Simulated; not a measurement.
# MoSe2: doping and the phonons, part 2 of 3

Aim: how do added electrons or holes change the phonons of MoSe2? The cell was relaxed beforehand at this level; its volume lies 4.2 % under that of the starting entry.

DFT LDA, scalar-relativistic, plane waves, PAW.

So far: Set-up; Tight relaxation; Self-consistent run, charge -0.45 e/cell. The relaxed cell has a = 3.253, c = 19.030 Å (conventional setting).

**4. Phonons, charge -0.45 e/cell**

Phonons follow from the second derivative of the energy, found here by linear response.

input.yaml reads:

```yaml
crystal:
  lattice:
    - [1.6266056441, 0.9391213701, 6.3432311287]
    - [-1.6266056441, 0.9391213701, 6.3432311287]
    - [0.0, -1.8782422493, 6.3432312013]
  atoms:
    - { symbol: Mo, position: [0.6668466813, 0.6668466813, 0.6668466813] }
    - { symbol: Se, position: [0.2465075804, 0.2465075804, 0.2465075804] }
    - { symbol: Se, position: [0.4204127382, 0.4204127382, 0.4204127382] }
total_charge: -0.45
kpoints:
  mp_grid: { grid: [12, 12, 12] }
hamiltonian:
  xc: lda
scf:
  occupations: { method: fermi_dirac, width: 0.1 }
  n_extra_bands: 9
output:
  eigenvalues: true
phonons:
  method: dfpt
```

Run with:

```console
$ dft run input.yaml --threads 4 --pin off --max-ram 8192MiB --backend cpu --events-out ev --progress --plain --runs-dir out
```

Numbers of over 12 decimals in the logs are rounded to 6 here.

Output:

```text
[...]
Crystal: 3 atoms, lattice volume = 58.139 Å³
Basis set: ecut = 420 eV, 1173 PW (Γ), exchange–correlation on 90×90×90 points (8 copies of the dense FFT grid, shifted against one another)
Bands: 33, of which v1, the nominal top of the filled ones, is band 23 counted from 1 (22 counted from 0)
Symmetry: 6 space group operations
k-points: 476 of 1728 (irreducible under 2 space group operations, time reversal used)
[...]
SCF iter   1: F=—  HF=-15605.564350 eV  |F-HF|=—  |Δ(HF+E_count)|=         —  Δρ=3.28e-2  dr2=9.37e-1  ethr=1.77e-3  ⟨swp⟩=5.3  Hψ=62540  notcnv=0  defer=240
[...]
SCF iter  11: F=-15605.268638 eV  HF=-15605.268638 eV  |F-HF|=7.28e-12  |Δ(HF+E_count)|=  7.28e-12  Δρ=5.53e-8  dr2=1.76e-12  ethr=1.00e-12  ⟨swp⟩=10.9  Hψ=80983  notcnv=0
SCF 1 converged in 11 iterations: F = -15605.268638 eV  dr2 = 1.76e-12
[...]
DFPT response loops at Γ: preconditioner auto → Kerker (q_TF=auto, 2.628 Å⁻¹) (partly filled bands, converged f_vac=0.018); β = 1.00, the filter's whole step (`scf.mixing.beta` (0.50) is not read by the response loops under this deck's `scf.mixing.preconditioner`; to damp them name `kerker` or `kerker_dos`, under which they read `scf.mixing.beta`, and type it under 1.00, their step now; both keys bind the ground state too); Broyden in place of MSR1
SCF converged after 11 iterations
Free energy (F): -15605.268638 eV
[...]
Internal energy: -15605.214457 eV  (E = F + TS)
E sigma→0 (E₀):  -15605.241547 eV
Entropy (-TS):   -0.054181 eV (-18.060 meV/atom)
Fermi energy:    14.228551 eV
[...]
--- Band table (eV; the first three rows and the last of 476) ---
  k-point 0: bands = [... 19 lower, 11.3752, 11.3752, 11.6933, 12.1290, 15.3940, 15.3940, 15.8579, 15.8579, ... 6 higher]
  k-point 1: bands = [... 19 lower, 10.9144, 11.1984, 11.7109, 12.3135, 15.1983, 15.3374, 15.5304, 15.7300, ... 6 higher]
  k-point 2: bands = [... 19 lower, 10.7551, 10.7953, 11.7151, 12.1140, 14.4788, 15.2733, 15.3701, 15.8767, ... 6 higher]
  k-point 475: bands = [... 19 lower, 10.3521, 11.4190, 11.4190, 13.0189, 15.5520, 15.5520, 15.6526, 15.6526, ... 6 higher]
--- Phonons (Γ-DFPT): 6 representative perturbations + reference, on 476 of 1728 k-points (Σ response iterations 18) ---
  k mesh reduced under 2 symmetry operations, with k and −k counted as one. Each operation leaves every solved perturbation unchanged. A smaller set is not used because it would not reduce the number of displacements times k-points to solve
  ASR residual: 1.752e-3 → 0.000e0 eV/Å²; symmetrization residual: 5.811e-5 eV/Å²
  ASR residual per site (eV/Å²): 1.75e-3 1.44e-4 2.13e-4
  Γ frequencies (cm⁻¹): 0.00 0.00 0.00 168.97 168.97 234.10 285.94 285.94 304.40
  non-analytic LO–TO correction: not included (Born effective charges unavailable; polar crystals: no LO–TO splitting at Γ)
```

Run time: 3.8 min. Hardware: 4 threads of Arm Neoverse V2, shared host; peak memory 2.5 GiB.

Numbers from this step:

* point group: 3m

**5. Ground state, charge -0.18 e/cell**

Changes to input.yaml since step 4:

```diff
@@ -9,3 +9,3 @@
     - { symbol: Se, position: [0.4204127382, 0.4204127382, 0.4204127382] }
-total_charge: -0.45
+total_charge: -0.18
 kpoints:
@@ -18,4 +18,5 @@
 output:
+  forces: true
+  stress: true
   eigenvalues: true
-phonons:
-  method: dfpt
+  populations: true
```

Output:

```text
[...]
Crystal: 3 atoms, lattice volume = 58.139 Å³
Basis set: ecut = 420 eV, 1173 PW (Γ), FFT grids on a1−a3, a2−a3, a3
Bands: 33, of which v1, the nominal top of the filled ones, is band 23 counted from 1 (22 counted from 0)
Symmetry: 6 space group operations
[...]
k-points: 189 of 1728 (time reversal used)
[...]
k-point 2: bands = [... 19 lower, 10.7006, 10.7454, 11.6634, 12.1330, 14.4527, 15.2300, 15.3358, 15.8430, ... 6 higher]
  k-point 188: bands = [... 19 lower, 10.2876, 11.3584, 11.3584, 12.9540, 15.5321, 15.5321, 15.6301, 15.6301, ... 6 higher]
--- Löwdin populations: 3 sites ---
  site symbol       q [e]
     0     Mo     13.8504
     1     Se     16.0799
     2     Se     16.0732
  spilling = 0.003822 (of n_electrons = 46.180000)
[key lines of the parts left out:]
SCF converged after 7 iterations
Free energy (F): -15609.076034 eV
Fermi energy:    13.957989 eV
P = ⅓ Tr σ = -0.0365 GPa (-0.365 kbar)
```

The job ended after 7.5 s (4 threads; peak memory 0.54 GiB).

**6. Phonons, charge -0.18 e/cell**

Changes to input.yaml since step 5:

```diff
@@ -18,5 +18,4 @@
 output:
-  forces: true
-  stress: true
   eigenvalues: true
-  populations: true
+phonons:
+  method: dfpt
```

Output:

```text
[...]
Crystal: 3 atoms, lattice volume = 58.139 Å³
Basis set: ecut = 420 eV, 1173 PW (Γ), exchange–correlation on 90×90×90 points (8 copies of the dense FFT grid, shifted against one another)
Bands: 33, of which v1, the nominal top of the filled ones, is band 23 counted from 1 (22 counted from 0)
Symmetry: 6 space group operations
k-points: 476 of 1728 (irreducible under 2 space group operations, time reversal used)
[...]
k-point 2: bands = [... 19 lower, 10.7005, 10.7453, 11.6633, 12.1330, 14.4527, 15.2300, 15.3358, 15.8429, ... 6 higher]
  k-point 475: bands = [... 19 lower, 10.2875, 11.3583, 11.3583, 12.9540, 15.5320, 15.5320, 15.6301, 15.6301, ... 6 higher]
[...]
ASR residual: 7.528e-4 → 0.000e0 eV/Å²; symmetrization residual: 8.268e-5 eV/Å²
  ASR residual per site (eV/Å²): 7.53e-4 3.89e-5 5.30e-5
  Γ frequencies (cm⁻¹): 0.00 0.00 0.00 171.28 171.28 241.04 288.02 288.02 334.20
[...]
[key lines of the parts left out:]
SCF converged after 10 iterations
Free energy (F): -15609.076035 eV
Fermi energy:    13.957944 eV
```

Run time: 3.7 min. Hardware: 4 threads; peak memory 2.5 GiB; 14 min of CPU time.

**7. Ground state, charge -0.06 e/cell**

Changes to input.yaml since step 6:

```diff
@@ -9,3 +9,3 @@
     - { symbol: Se, position: [0.4204127382, 0.4204127382, 0.4204127382] }
-total_charge: -0.18
+total_charge: -0.06
 kpoints:
@@ -18,4 +18,5 @@
 output:
+  forces: true
+  stress: true
   eigenvalues: true
-phonons:
-  method: dfpt
+  populations: true
```

Output:

```text
[...]
Crystal: 3 atoms, lattice volume = 58.139 Å³
Basis set: ecut = 420 eV, 1173 PW (Γ), FFT grids on a1−a3, a2−a3, a3
Bands: 33, of which v1, the nominal top of the filled ones, is band 23 counted from 1 (22 counted from 0)
Symmetry: 6 space group operations
[...]
k-points: 189 of 1728 (time reversal used)
[...]
k-point 2: bands = [... 19 lower, 10.6778, 10.7261, 11.6429, 12.1428, 14.4428, 15.2139, 15.3225, 15.8305, ... 6 higher]
  k-point 188: bands = [... 19 lower, 10.2612, 11.3342, 11.3342, 12.9287, 15.5254, 15.5254, 15.6215, 15.6215, ... 6 higher]
--- Löwdin populations: 3 sites ---
  site symbol       q [e]
     0     Mo     13.8125
     1     Se     16.0417
     2     Se     16.0353
  spilling = 0.003702 (of n_electrons = 46.060000)
[key lines of the parts left out:]
SCF converged after 7 iterations
Free energy (F): -15610.740135 eV
Fermi energy:    13.754741 eV
P = ⅓ Tr σ = -0.0303 GPa (-0.303 kbar)
```

Elapsed: 7.6 s, on 4 threads; peak memory 0.54 GiB; 29 s of CPU time.

**8. Phonons, charge -0.06 e/cell**

Changes to input.yaml since step 7:

```diff
@@ -18,5 +18,4 @@
 output:
-  forces: true
-  stress: true
   eigenvalues: true
-  populations: true
+phonons:
+  method: dfpt
```

Output:

```text
[...]
Crystal: 3 atoms, lattice volume = 58.139 Å³
Basis set: ecut = 420 eV, 1173 PW (Γ), exchange–correlation on 90×90×90 points (8 copies of the dense FFT grid, shifted against one another)
Bands: 33, of which v1, the nominal top of the filled ones, is band 23 counted from 1 (22 counted from 0)
Symmetry: 6 space group operations
k-points: 476 of 1728 (irreducible under 2 space group operations, time reversal used)
[...]
k-point 2: bands = [... 19 lower, 10.6777, 10.7261, 11.6429, 12.1428, 14.4428, 15.2139, 15.3224, 15.8305, ... 6 higher]
  k-point 475: bands = [... 19 lower, 10.2611, 11.3342, 11.3342, 12.9288, 15.5253, 15.5253, 15.6215, 15.6215, ... 6 higher]
[...]
ASR residual: 4.497e-4 → 0.000e0 eV/Å²; symmetrization residual: 1.059e-4 eV/Å²
  ASR residual per site (eV/Å²): 4.50e-4 1.97e-5 1.75e-5
  Γ frequencies (cm⁻¹): 0.00 0.00 0.00 171.92 171.92 245.25 288.79 288.79 346.87
[...]
[key lines of the parts left out:]
SCF converged after 10 iterations
Free energy (F): -15610.740136 eV
Fermi energy:    13.754734 eV
```

Wall time 3.8 min (4 threads); peak memory 2.5 GiB.

**9. Ground state, charge 0 e/cell**

Changes to input.yaml since step 8:

```diff
@@ -9,3 +9,2 @@
     - { symbol: Se, position: [0.4204127382, 0.4204127382, 0.4204127382] }
-total_charge: -0.06
 kpoints:
@@ -18,4 +17,5 @@
 output:
+  forces: true
+  stress: true
   eigenvalues: true
-phonons:
-  method: dfpt
+  populations: true
```

Output:

```text
[...]
Crystal: 3 atoms, lattice volume = 58.139 Å³
Basis set: ecut = 420 eV, 1173 PW (Γ), FFT grids on a1−a3, a2−a3, a3
Bands: 32, of which v1, the nominal top of the filled ones, is band 23 counted from 1 (22 counted from 0)
Symmetry: 6 space group operations
[...]
k-points: 189 of 1728 (time reversal used)
[...]
k-point 2: bands = [... 19 lower, 10.6671, 10.7177, 11.6341, 12.1481, 14.4386, 15.2070, 15.3165, 15.8254, ... 5 higher]
  k-point 188: bands = [... 19 lower, 10.2489, 11.3235, 11.3235, 12.9177, 15.5229, 15.5229, 15.6178, 15.6178, ... 5 higher]
--- Löwdin populations: 3 sites ---
  site symbol       q [e]
     0     Mo     13.7936
     1     Se     16.0225
     2     Se     16.0164
  spilling = 0.003643 (of n_electrons = 46.000000)
[key lines of the parts left out:]
SCF converged after 7 iterations
Free energy (F): -15611.557983 eV
Fermi energy:    13.229308 eV
P = ⅓ Tr σ = -0.0003 GPa (-0.003 kbar)
```

Wall time 6.5 s (4 threads); peak memory 0.54 GiB.

At this level the gap is 0.79 eV on the k-mesh of the self-consistent run, which can miss the band edges.

**10. Phonons, charge 0 e/cell**

Changes to input.yaml since step 9:

```diff
@@ -17,5 +17,4 @@
 output:
-  forces: true
-  stress: true
   eigenvalues: true
-  populations: true
+phonons:
+  method: dfpt
```

Output:

```text
[...]
Crystal: 3 atoms, lattice volume = 58.139 Å³
Basis set: ecut = 420 eV, 1173 PW (Γ), exchange–correlation on 90×90×90 points (8 copies of the dense FFT grid, shifted against one another)
Bands: 32, of which v1, the nominal top of the filled ones, is band 23 counted from 1 (22 counted from 0)
Symmetry: 6 space group operations
k-points: 476 of 1728 (irreducible under 2 space group operations, time reversal used)
[...]
k-point 2: bands = [... 19 lower, 10.6671, 10.7177, 11.6341, 12.1481, 14.4385, 15.2070, 15.3165, 15.8253, ... 5 higher]
  k-point 475: bands = [... 19 lower, 10.2488, 11.3234, 11.3234, 12.9177, 15.5228, 15.5228, 15.6178, 15.6178, ... 5 higher]
[...]
ASR residual: 1.155e-4 → 0.000e0 eV/Å²; symmetrization residual: 5.585e-5 eV/Å²
  ASR residual per site (eV/Å²): 1.15e-4 2.58e-5 2.08e-5
  Γ frequencies (cm⁻¹): 0.00 0.00 0.00 172.10 172.10 246.91 289.60 289.60 352.98
[...]
[key lines of the parts left out:]
SCF converged after 11 iterations
Free energy (F): -15611.557985 eV
Fermi energy:    13.229268 eV
```

The job ended after 3.8 min (4 threads; peak memory 2.4 GiB).

**11. Self-consistent run, charge 0.06 e/cell**

Changes to input.yaml since step 10:

```diff
@@ -9,2 +9,3 @@
     - { symbol: Se, position: [0.4204127382, 0.4204127382, 0.4204127382] }
+total_charge: 0.06
 kpoints:
@@ -17,4 +18,5 @@
 output:
+  forces: true
+  stress: true
   eigenvalues: true
-phonons:
-  method: dfpt
+  populations: true
```

Output:

```text
[...]
Crystal: 3 atoms, lattice volume = 58.139 Å³
Basis set: ecut = 420 eV, 1173 PW (Γ), FFT grids on a1−a3, a2−a3, a3
Bands: 32, of which v1, the nominal top of the filled ones, is band 23 counted from 1 (22 counted from 0)
Symmetry: 6 space group operations
[...]
k-points: 189 of 1728 (time reversal used)
[...]
k-point 2: bands = [... 19 lower, 10.6580, 10.7057, 11.6185, 12.1463, 14.4342, 15.1969, 15.3097, 15.8163, ... 5 higher]
  k-point 188: bands = [... 19 lower, 10.2397, 11.3082, 11.3082, 12.8966, 15.5164, 15.5164, 15.6123, 15.6123, ... 5 higher]
--- Löwdin populations: 3 sites ---
  site symbol       q [e]
     0     Mo     13.7752
     1     Se     16.0024
     2     Se     15.9963
  spilling = 0.003617 (of n_electrons = 45.940000)
[key lines of the parts left out:]
SCF converged after 8 iterations
Free energy (F): -15612.325060 eV
Fermi energy:    12.629687 eV
P = ⅓ Tr σ = 0.0671 GPa (0.671 kbar)
```

Wall time 7.8 s (4 threads); peak memory 0.54 GiB; 30 s of CPU time.

**12. Phonons, charge 0.06 e/cell**

Changes to input.yaml since step 11:

```diff
@@ -18,5 +18,4 @@
 output:
-  forces: true
-  stress: true
   eigenvalues: true
-  populations: true
+phonons:
+  method: dfpt
```

Output:

```text
[...]
Crystal: 3 atoms, lattice volume = 58.139 Å³
Basis set: ecut = 420 eV, 1173 PW (Γ), exchange–correlation on 90×90×90 points (8 copies of the dense FFT grid, shifted against one another)
Bands: 32, of which v1, the nominal top of the filled ones, is band 23 counted from 1 (22 counted from 0)
Symmetry: 6 space group operations
k-points: 476 of 1728 (irreducible under 2 space group operations, time reversal used)
[...]
k-point 2: bands = [... 19 lower, 10.6580, 10.7057, 11.6185, 12.1463, 14.4342, 15.1969, 15.3097, 15.8163, ... 5 higher]
  k-point 475: bands = [... 19 lower, 10.2397, 11.3082, 11.3082, 12.8966, 15.5164, 15.5164, 15.6123, 15.6123, ... 5 higher]
[...]
ASR residual: 2.784e-4 → 0.000e0 eV/Å²; symmetrization residual: 5.681e-5 eV/Å²
  ASR residual per site (eV/Å²): 2.78e-4 3.47e-5 6.59e-5
  Γ frequencies (cm⁻¹): 0.00 0.00 0.00 170.37 170.37 244.27 289.70 289.70 347.25
[...]
[key lines of the parts left out:]
SCF converged after 10 iterations
Free energy (F): -15612.325061 eV
Fermi energy:    12.629682 eV
```

It took 3.6 min on 4 threads; peak memory 2.4 GiB; 14 min of CPU time.

**13. Self-consistent run, charge 0.18 e/cell**

Changes to input.yaml since step 12:

```diff
@@ -9,3 +9,3 @@
     - { symbol: Se, position: [0.4204127382, 0.4204127382, 0.4204127382] }
-total_charge: 0.06
+total_charge: 0.18
 kpoints:
@@ -18,4 +18,5 @@
 output:
+  forces: true
+  stress: true
   eigenvalues: true
-phonons:
-  method: dfpt
+  populations: true
```

Output:

```text
[...]
Crystal: 3 atoms, lattice volume = 58.139 Å³
Basis set: ecut = 420 eV, 1173 PW (Γ), FFT grids on a1−a3, a2−a3, a3
Bands: 32, of which v1, the nominal top of the filled ones, is band 23 counted from 1 (22 counted from 0)
Symmetry: 6 space group operations
[...]
k-points: 189 of 1728 (time reversal used)
[...]
k-point 2: bands = [... 19 lower, 10.6332, 10.6841, 11.5981, 12.1454, 14.4240, 15.1802, 15.2944, 15.8022, ... 5 higher]
  k-point 188: bands = [... 19 lower, 10.2126, 11.2823, 11.2823, 12.8696, 15.5053, 15.5053, 15.6006, 15.6006, ... 5 higher]
--- Löwdin populations: 3 sites ---
  site symbol       q [e]
     0     Mo     13.7393
     1     Se     15.9616
     2     Se     15.9553
  spilling = 0.003575 (of n_electrons = 45.820000)
[key lines of the parts left out:]
SCF converged after 7 iterations
Free energy (F): -15613.824429 eV
Fermi energy:    12.395531 eV
P = ⅓ Tr σ = 0.3685 GPa (3.685 kbar)
```

Wall time 7.1 s (4 threads); peak memory 0.54 GiB.

[end of part 2 of 3]

[Launcher and loader lines and one remark on files are left out of these logs.]

[Logs are printed without paths, hosts, clocks, repeated set-up lines and the standing remarks that a program may print on its own settings, such as how far it seeks lower states.]

[Hosts, paths, dates, database ids (printed as entryN), source tags and the programs' standing remarks are cut or masked in the printed files.]
